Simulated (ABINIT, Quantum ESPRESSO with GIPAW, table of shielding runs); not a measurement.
# What the valence ZORA terms do to the shieldings of AgI in space group Fm-3m, part 2 of 2

Wanted: shieldings of AgI in space group Fm-3m from two unrelated programs, to see how far they agree and what the ZORA terms of the valence add.

ABINIT 10.8.3 and Quantum ESPRESSO with GIPAW.

So far: Starting point; GIPAW: ground state; GIPAW: response.

## Step 4: Converse method: dipole on I1; PBE, zora 0, 18 Ha, 4×4×4 (4 shifts)

Level of this step: DFT, PBE, plane-wave PAW (JTH 2.0), scalar-relativistic datasets, non-relativistic dipole terms (zora 0), shielding from the orbital moment that a nuclear dipole induces (ABINIT).

A nuclear dipole of one atomic unit is put on one atom. The ground state with the dipole is followed by the k-derivatives of the wave functions, and the induced orbital moment, with its sign turned, is the shielding tensor applied to the dipole's direction; the site's symmetry gives the rest. The dipole breaks time reversal, so the whole zone is sampled. JTH 2.0 datasets hold the cores' Lamb term.

File run.abi:

```
ndtset 2
acell 3*1.0 Angstrom
rprim
  0.00000000 3.03350000 3.03350000
  3.03350000 0.00000000 3.03350000
  3.03350000 3.03350000 0.00000000
natom 2
ntypat 2
znucl 53 47
typat 1 2
xred
  0.50000000 0.50000000 0.50000000
  0.00000000 0.00000000 0.00000000
pseudos "I_PBE_JTH.xml, Ag_PBE_JTH.xml"
ecut 18
pawecutdg 36
pawovlp -1
kptopt 3
ngkpt 4 4 4
nshiftk 4
shiftk 0.5 0.5 0.5  0.5 0 0  0 0.5 0  0 0 0.5
nband 9
occopt 1
nsym 1
symmorphi 0
istwfk *1
chkprim 0
chksymbreak 0
chksymtnons 0
optforces 0
optstress 0
pawcpxocc 2
usexcnhat 0
paral_atom 0
paral_kgb 0
prtden 0
prteig 0
prtebands 0
prtgsr 0
natnd 1
iatnd 1
atndlist 1 0 0
tolvrs1 1d-11
nstep1 50
rfddk2 1
rfdir2 1 1 1
iscf2 -3
getwfk2 -1
orbmag2 2
tolwfr2 1d-18
nstep2 30
prtwf2 0
```

Run with:

```console
abinit run.abi > log
```

Numbers of over 12 decimals in the logs are rounded to 6 here.

The log of the run:

```text
DATASET    1 : space group P1 (#  1); Bravais aP (primitive triclinic)
[...]
Values of the parameters that define the memory need for DATASET  1.
     intxc =       0    ionmov =       0      iscf =      17    lmnmax =      18
     lnmax =       6     mgfft =      32  mpssoang =       3    mqgrid =    3001
     natom =       2  nloc_mem =       2    nspden =       1   nspinor =       1
    nsppol =       1      nsym =       1    n1xccc =       1    ntypat =       2
    occopt =       1   xclevel =       2
       mpw =        1387          nfft =       32768          nkpt =         256
 PAW method is used; the additional fine FFT grid is defined by:
   mgfftf=        45    nfftf =     91125
[...]
DATASET    2 : space group P1 (#  1); Bravais aP (primitive triclinic)
[...]
Values of the parameters that define the memory need for DATASET  2 (RF).
     intxc =       0      iscf =      -3    lmnmax =      18     lnmax =       6
     mgfft =      32  mpssoang =       3    mqgrid =    3001     natom =       2
  nloc_mem =       2    nspden =       1   nspinor =       1    nsppol =       1
      nsym =       1    n1xccc =       1    ntypat =       2    occopt =       1
   xclevel =       2
      nfft =       32768          nkpt =         256
[...]
acell      1.8897261259E+00  1.8897261259E+00  1.8897261259E+00 Bohr
              amu      1.26904470E+02  1.07868200E+02
         atndlist      1.0000000000E+00  0.0000000000E+00  0.0000000000E+00
[...]
ecut      1.80000000E+01 Hartree
           getwfk1          0
           getwfk2         -1
            iatnd        1    0
             iscf1         17
             iscf2         -3
              ixc     -101130
           jdtset        1    2
     [kpt list left out]
           kptopt           3
         kptrlatt        4   -4    4     -4    4    4     -4   -4    4
[...]
natnd           1
            natom           2
            nband           9
           ndtset           2
            ngfft          32      32      32
          ngfftdg          45      45      45
             nkpt         256
            nstep1         50
            nstep2         30
             nsym           1
           ntypat           2
        nucdipmom      1.0000000000E+00  0.0000000000E+00  0.0000000000E+00
[...]
occ      2.000000  2.000000  2.000000  2.000000  2.000000  2.000000
[...]
optforces           0
        optstress           0
           orbmag1          0
           orbmag2          2
        pawcpxocc           2
        pawecutdg      3.60000000E+01 Hartree
          pawovlp     -1.0000000000E+00
[...]
rfddk1          0
            rfddk2          1
            rprim      0.0000000000E+00  3.0335000000E+00  3.0335000000E+00
[...]
shiftk      5.00000000E-01  5.00000000E-01  5.00000000E-01
          spgroup           1
        symmorphi           0
           tolvrs1     1.00000000E-11
           tolvrs2     0.00000000E+00
           tolwfr1     0.00000000E+00
           tolwfr2     1.00000000E-18
            typat      1  2
        usexcnhat           0
           useylm           1
     [wtk list left out]
[...]
xred      5.0000000000E-01  5.0000000000E-01  5.0000000000E-01
[...]
znucl       53.00000   47.00000
[...]
dimensions: {natom: 2, nkpt: 256, mband: 9, nsppol: 1, nspinor: 1, nspden: 1, mpw: 1387, }
cutoff_energies: {ecut:  18.0, pawecutdg:  36.0, }
electrons: {nelect:   1.80000000E+01, charge:   0.00000000E+00, occopt:   1.00000000E+00, tsmear:   1.00000000E-02, }
[...]
Unit cell volume ucvol=  3.7675463E+02 bohr^3
[...]
Coarse grid specifications (used for wave-functions):
[...]
Fine grid specifications (used for densities):
[...]
2.22430729E+03                                ecore*ucvol(ha*bohr**3)
[...]
solver: {iscf: 17, nstep: 50, nline: 4, wfoptalg: 10, }
tolerances: {tolvrs: 1.00E-11, }
[...]
ETOT  1  -49.854559043551    -4.985E+01 8.989E-02 9.468E-01
 ETOT  2  -49.899429745340    -4.487E-02 9.242E-05 4.535E-01
 ETOT  3  -49.897970626163     1.459E-03 7.795E-05 6.128E-02
 ETOT  4  -49.897916556769     5.407E-05 1.596E-05 3.570E-03
 ETOT  5  -49.897897046750     1.951E-05 2.385E-06 3.117E-04
 ETOT  6  -49.897897931322    -8.846E-07 4.272E-07 6.591E-05
 ETOT  7  -49.897897384880     5.464E-07 5.061E-08 4.392E-06
 ETOT  8  -49.897897393879    -8.999E-09 1.613E-09 4.284E-07
 ETOT  9  -49.897897397211    -3.332E-09 2.630E-10 9.137E-08
 ETOT 10  -49.897897397077     1.342E-10 8.387E-11 1.341E-08
 ETOT 11  -49.897897396956     1.211E-10 9.217E-12 1.263E-10
 ETOT 12  -49.897897396958    -2.373E-12 2.696E-14 1.558E-11
 ETOT 13  -49.897897396959    -4.974E-13 4.357E-16 2.145E-11
 ETOT 14  -49.897897396959     3.695E-13 2.376E-14 4.417E-13

 At SCF step   14       nres2   =  4.42E-13 < tolvrs=  1.00E-11 =>converged.
[...]
comment   : Summary of ground state results
[...]
f-sum rule ratio=    7.9600156931E-01
 Expectation of eigenvalue derivatives (hartree) for nkpt= 256  k points:
  (in case of degenerate eigenvalues, averaged derivative)
 [levels by k-point left out]

 Nine components of 2nd-order total energy (hartree) are
 1,2,3: 0th-order hamiltonian combined with 1st-order wavefunctions
     kin0=   3.67292650E+01 eigvalue=   6.26198859E+00  local=  -1.95400576E+01  nclr dpl0=  -3.39051978E-07
 4,5,6: 1st-order hamiltonian combined with 1st and 0th-order wfs
     kin1=  -2.58197297E+01  Hartree=   0.00000000E+00     xc=   0.00000000E+00  nclr dpl1=   4.72179201E-11
 7,8,9: eventually, occupation + non-local contributions
    edocc=   0.00000000E+00     enl0=  -1.71441447E+00   enl1=  -1.76671712E+01
 10: eventually, PAW "on-site" Hxc contribution: epaw1=   0.00000000E+00
 1-10 gives the relaxation energy (to be shifted if some occ is /=2.0)
   erelax=  -2.17501198E+01
 11 Contribution from 1st-order change of wavefunctions overlap
 eovl1 =  -6.66934168E-03
  No Ewald or frozen-wf contrib.: the relaxation energy is the total one
 2DEtotal=   -0.2175011982E+02 Ha. Also 2DEtotal=   -0.591850911277E+03 eV
    (  non-var. 2DEtotal :   -2.1750119817E+01 Ha)
[...]
symkpt : not enough symmetry to change the number of k points.

 Initialisation of the first-order wave-functions :
  ireadwf=   0
[...]
solver: {iscf: -3, nstep: 30, nline: 4, wfoptalg: 10, }
tolerances: {tolwfr: 1.00E-18, }
[...]
ETOT  8  -21.750119819594     -1.066E-14 1.089E-17 0.000E+00
 ETOT  9  -21.750119819594     -3.553E-15 9.993E-19 0.000E+00

 At SCF step    9   max residual=  9.99E-19 < tolwfr=  1.00E-18 =>converged.
[...]
----iterations are completed or convergence reached----
[...]
f-sum rule ratio=    7.9600156938E-01
 Expectation of eigenvalue derivatives (hartree) for nkpt= 256  k points:
  (in case of degenerate eigenvalues, averaged derivative)
 [levels by k-point left out]

 Nine components of 2nd-order total energy (hartree) are
 1,2,3: 0th-order hamiltonian combined with 1st-order wavefunctions
     kin0=   3.67292650E+01 eigvalue=   6.26198859E+00  local=  -1.95400576E+01  nclr dpl0=  -3.39051969E-07
 4,5,6: 1st-order hamiltonian combined with 1st and 0th-order wfs
     kin1=  -2.58197297E+01  Hartree=   0.00000000E+00     xc=   0.00000000E+00  nclr dpl1=   4.72122921E-11
 7,8,9: eventually, occupation + non-local contributions
    edocc=   0.00000000E+00     enl0=  -1.71441447E+00   enl1=  -1.76671712E+01
 10: eventually, PAW "on-site" Hxc contribution: epaw1=   0.00000000E+00
 1-10 gives the relaxation energy (to be shifted if some occ is /=2.0)
   erelax=  -2.17501198E+01
 11 Contribution from 1st-order change of wavefunctions overlap
 eovl1 =  -6.66934168E-03
  No Ewald or frozen-wf contrib.: the relaxation energy is the total one
 2DEtotal=   -0.2175011982E+02 Ha. Also 2DEtotal=   -0.591850911307E+03 eV
    (  non-var. 2DEtotal :   -2.1750119818E+01 Ha)
[...]
symkpt : not enough symmetry to change the number of k points.

 Initialisation of the first-order wave-functions :
  ireadwf=   0
[...]
solver: {iscf: -3, nstep: 30, nline: 4, wfoptalg: 10, }
tolerances: {tolwfr: 1.00E-18, }
[...]
ETOT  2  -21.750063549699     -2.557E-02 2.572E-04 0.000E+00
 ETOT  3  -21.750119618202     -5.607E-05 8.016E-07 0.000E+00
 ETOT  4  -21.750119820113     -2.019E-07 9.061E-09 0.000E+00
 ETOT  5  -21.750119821019     -9.064E-10 2.822E-11 0.000E+00
 ETOT  6  -21.750119821024     -4.587E-12 3.124E-13 0.000E+00
 ETOT  7  -21.750119821024     -9.592E-14 1.010E-15 0.000E+00
 ETOT  8  -21.750119821024      2.842E-14 1.089E-17 0.000E+00
 ETOT  9  -21.750119821024      1.421E-14 9.993E-19 0.000E+00

 At SCF step    9   max residual=  9.99E-19 < tolwfr=  1.00E-18 =>converged.
[...]
----iterations are completed or convergence reached----
[...]
f-sum rule ratio=    7.9600156950E-01
 Expectation of eigenvalue derivatives (hartree) for nkpt= 256  k points:
  (in case of degenerate eigenvalues, averaged derivative)
 [levels by k-point left out]

 Nine components of 2nd-order total energy (hartree) are
 1,2,3: 0th-order hamiltonian combined with 1st-order wavefunctions
     kin0=   3.67292650E+01 eigvalue=   6.26198860E+00  local=  -1.95400576E+01  nclr dpl0=  -3.39051990E-07
 4,5,6: 1st-order hamiltonian combined with 1st and 0th-order wfs
     kin1=  -2.58197297E+01  Hartree=   0.00000000E+00     xc=   0.00000000E+00  nclr dpl1=   4.72173131E-11
 7,8,9: eventually, occupation + non-local contributions
    edocc=   0.00000000E+00     enl0=  -1.71441448E+00   enl1=  -1.76671712E+01
 10: eventually, PAW "on-site" Hxc contribution: epaw1=   0.00000000E+00
 1-10 gives the relaxation energy (to be shifted if some occ is /=2.0)
   erelax=  -2.17501198E+01
 11 Contribution from 1st-order change of wavefunctions overlap
 eovl1 =  -6.66934169E-03
  No Ewald or frozen-wf contrib.: the relaxation energy is the total one
 2DEtotal=   -0.2175011982E+02 Ha. Also 2DEtotal=   -0.591850911346E+03 eV
    (  non-var. 2DEtotal :   -2.1750119819E+01 Ha)
[...]
Orbital magnetic moment computed with DFPT derivative wavefunctions

 Orbital magnetic moment, Cartesian directions :
 -3.86206661E-03  3.92982443E-10 -5.68251330E-10

 Chern vector, Cartesian directions :
 -6.08241393E-07 -9.14687591E-13 -2.61949071E-12

 Orbital magnetic moment, term-by-term breakdown :
     rho(1) CC :   2.73746053E-03  1.31787630E-10  9.39052988E-11
    rho(1) VV1 :   3.91940111E-05 -2.13546278E-13 -1.48505773E-13
    rho(1) VV2 :   3.86294944E-08 -6.93260255E-16 -3.32070122E-16
     rho(0) NL :   1.69101286E-04  2.84797855E-10 -2.87461678E-10
   <L_R> terms :  -1.11840550E-03 -2.33887149E-11 -3.74546255E-10
 <A0.An> terms :   7.60860241E-06 -8.74305154E-17  1.42192992E-16
    Lamb terms :  -5.69706417E-03  0.00000000E+00  0.00000000E+00
 Chern vector, term-by-term breakdown :
  Ch CC :   3.68292872E-07 -8.98897289E-13 -2.67297751E-12
 Ch vv1 :  -9.76534264E-07 -1.57903294E-14  5.34867443E-14
 Ch vv2 :  -2.90720898E-20  2.78711433E-20  4.85912746E-20
[...]
---- first-order wavefunction calculations are completed ----

 respfn : d/dk was computed, but no 2DTE, so no DDB output.

== END DATASET(S) ==

[key lines of the parts left out:]
Total energy DC (eV): -3.38308250762925E+05
```

Hardware: 1 thread of Arm Neoverse N1, shared host.

Along the dipole the shielding is 3862.1 ppm. The Chern vector, which should vanish, has length 6.1e-07. In mesh series on salts like this, lengths over 2.5e-7 went with errors from several ppm on light ions to many hundreds on heavy ones, so the run counts as not converged.

## Step 5: Converse method: dipole on I1; PBE, zora 0, 18 Ha, 3×3×3 (4 shifts)

Against the first converse run the mesh is changed, to see how fast the orbital moment converges.

Edit run.abi of step 4 so:

```diff
@@ -18,3 +18,3 @@
 kptopt 3
-ngkpt 4 4 4
+ngkpt 3 3 3
 nshiftk 4
```

Run with:

```console
abinit run.abi > log
```

The log of the run:

```text
[... set-up and SCF cycles left out ...]

 Orbital magnetic moment computed with DFPT derivative wavefunctions

 Orbital magnetic moment, Cartesian directions :
 -3.53493009E-03  7.06058250E-10  9.40025042E-10

 Chern vector, Cartesian directions :
  3.80320874E-06 -9.28857802E-12  4.40791900E-12

 Orbital magnetic moment, term-by-term breakdown :
     rho(1) CC :   3.06160470E-03 -2.23390803E-11  1.45055007E-11
    rho(1) VV1 :   4.09374716E-05 -2.11375841E-13 -3.34605797E-13
    rho(1) VV2 :   3.84115772E-08 -1.61502083E-15 -1.13724765E-15
     rho(0) NL :   1.68325564E-04  1.00898644E-09  9.12413478E-10
   <L_R> terms :  -1.11637369E-03 -2.80376922E-10  1.34415591E-11
 <A0.An> terms :   7.60162331E-06  8.00423406E-16  2.47008275E-16
    Lamb terms :  -5.69706417E-03  0.00000000E+00  0.00000000E+00
 Chern vector, term-by-term breakdown :
  Ch CC :   4.76521535E-06 -9.31491348E-12  4.38878531E-12
 Ch vv1 :  -9.62006607E-07  2.63354706E-14  1.91337139E-14
 Ch vv2 :   4.77862240E-21 -5.56015764E-21 -1.62427002E-20
[...]
---- first-order wavefunction calculations are completed ----

 respfn : d/dk was computed, but no 2DTE, so no DDB output.

== END DATASET(S) ==
```

Along the dipole the shielding is 3534.9 ppm. The Chern vector, which should vanish, has length 3.8e-06. In mesh series on salts like this, lengths over 2.5e-7 went with errors from several ppm on light ions to many hundreds on heavy ones, so the run counts as not converged.

## Step 6: Converse method: dipole on I1; PBE, zora 3, 18 Ha, 3×3×3 (4 shifts)

Against a zora 0 run on the same mesh, two-component wave functions with spin-orbit coupling and the ZORA dipole terms are switched on, to see what they add.

Edit run.abi of step 5 so:

```diff
@@ -21,4 +21,6 @@
 shiftk 0.5 0.5 0.5  0.5 0 0  0 0.5 0  0 0 0.5
-nband 9
+nband 18
 occopt 1
+zora 3
+nspinor 2
 nsym 1
```

Run with:

```console
abinit run.abi > log
```

The log of the run:

```text
[... set-up and SCF cycles left out ...]

 Orbital magnetic moment computed with DFPT derivative wavefunctions

 Orbital magnetic moment, Cartesian directions :
 -3.94023038E-03  5.20617962E-10 -1.49229801E-09

 Chern vector, Cartesian directions :
 -1.37279802E-06 -2.19158312E-12  2.40324452E-11

 Orbital magnetic moment, term-by-term breakdown :
     rho(1) CC :   3.02879844E-03 -1.99488346E-10  5.29510072E-10
    rho(1) VV1 :   9.63915388E-05  1.99804375E-12 -6.49851962E-13
    rho(1) VV2 :   4.63987603E-08 -4.13244867E-15  5.70955643E-16
     rho(0) NL :  -2.93291173E-04  8.29175457E-10 -8.50083764E-10
   <L_R> terms :  -1.08275997E-03 -1.11063214E-10 -1.17107500E-09
 <A0.An> terms :   7.64856015E-06  1.54625471E-16 -3.91157352E-17
    Lamb terms :  -5.69706417E-03  0.00000000E+00  0.00000000E+00
 Chern vector, term-by-term breakdown :
  Ch CC :   8.55499833E-08 -2.20967502E-12  2.40983530E-11
 Ch vv1 :  -1.45834800E-06  1.80918965E-14 -6.59077672E-14
 Ch vv2 :   2.22428867E-21 -2.33629719E-21 -2.48741517E-21
[...]
---- first-order wavefunction calculations are completed ----

 respfn : d/dk was computed, but no 2DTE, so no DDB output.

== END DATASET(S) ==
```

Along the dipole the shielding is 3940.2 ppm. The Chern vector, which should vanish, has length 1.4e-06. In mesh series on salts like this, lengths over 2.5e-7 went with errors from several ppm on light ions to many hundreds on heavy ones, so the run counts as not converged.

## Step 7: Cost against result

The runs with the dipole on the other atom differ from those above in iatnd alone.

```csv
level,dipole on,shielding along it (ppm),Chern vector
"PBE, zora 0, 18 Ha, 4×4×4 (4 shifts)",I1,3862.1,6.1e-07
"PBE, zora 0, 18 Ha, 4×4×4 (4 shifts)",Ag2,3237.1,4.6e-08
"PBE, zora 0, 18 Ha, 3×3×3 (4 shifts)",I1,3534.9,3.8e-06
"PBE, zora 0, 18 Ha, 3×3×3 (4 shifts)",Ag2,3286.4,3.1e-06
"PBE, zora 3, 18 Ha, 3×3×3 (4 shifts)",I1,3940.2,1.4e-06
"PBE, zora 3, 18 Ha, 3×3×3 (4 shifts)",Ag2,4001.5,2.6e-06
```

Isotropic shieldings in ppm, all without the macroscopic shape term. Core time is summed over the runs of a row, on shared hosts.

```csv
method,functional,relativity,cutoff,mesh,core time,σ I1,σ Ag2
GIPAW (in doubt),PBE,scalar,70 Ry,6×6×6,18 min,3576.6,3113.3
converse (too coarse for a site),PBE,zora 0,18 Ha,"4×4×4, 4 shifts",–,3862.1,3237.1
converse (too coarse for a site),PBE,zora 0,18 Ha,"3×3×3, 4 shifts",–,3534.9,3286.4
converse (too coarse for a site),PBE,zora 3,18 Ha,"3×3×3, 4 shifts",–,3940.2,4001.5
```

## Step 8: Results

```
σ_iso of 127I (I1), GIPAW, in doubt                 : 3576.6 ppm
σ_iso of 127I (I1), converse, zora 0, not converged : 3862.1 ppm
σ_iso of 109Ag (Ag2), GIPAW, in doubt               : 3113.3 ppm
σ_iso of 109Ag (Ag2), converse, zora 0              : 3237.1 ppm
```

What this shows: On the finest mesh the Chern vector is over 2.5e-7 for the dipole on I1, so the converse value there is not converged with mesh or cutoff. The converse values lie +285.5 ppm (I1) and +123.8 ppm (Ag2) from GIPAW's, which are in doubt themselves. The two sets of PAW files freeze different cores on Ag2 (4476 against 4674 ppm), so valence and core share the total differently. GIPAW's own mesh and cutoff were not varied. From mesh 3×3×3, 4 shifts to 4×4×4, 4 shifts the converse values move by +327.1 ppm (I1) and -49.2 ppm (Ag2). Going from zora 0 to zora 3 on the same mesh moves I1 by +405.3 ppm and Ag2 by +715.1 ppm. These runs aren't converged for every site and their mesh errors needn't cancel: the change is no larger than three times the last mesh step on I1, so there it can't be told from mesh error. That step holds the scalar ZORA dipole terms as well as spin-orbit coupling, for the valence alone: the frozen cores keep their Lamb term, so their own relativistic and spin response, hundreds to thousands of ppm on an atom as heavy as I, is missing. The spin response has no exchange-correlation kernel (nspden 1). The GIPAW run fails our soundness test (its mesh may be too coarse for these ions, by the f-sum rule or their weight), so its values are no yardstick here and agreement or difference proves little. GIPAW's log warns of levels that differ between two diagonalisations, on empty bands alone, which the response doesn't use. pw.x replaced augmentation functions and says that this moves results, a possible part of the difference between the programs. This build of gipaw.x prints that it isn't audited and that its numbers are no references by themselves. Atoms are fixed at the given structure, with no thermal motion. The shape term of a sphere, left out, would add about 21 ppm to every shielding, by GIPAW's valence susceptibility. This structure type isn't the form of AgI at ambient conditions.

[Banner, clock, file and dataset-listing lines were taken out of the logs.]

[Logs are printed without paths, hosts, clocks, repeated set-up lines and the standing remarks that a program may print on its own settings, such as how far it seeks lower states.]

[Hosts, paths, dates, database ids (printed as entryN), source tags and the programs' standing remarks are cut or masked in the printed files.]

[This study's Quantum ESPRESSO runs used a patched development version (8.0dev).]
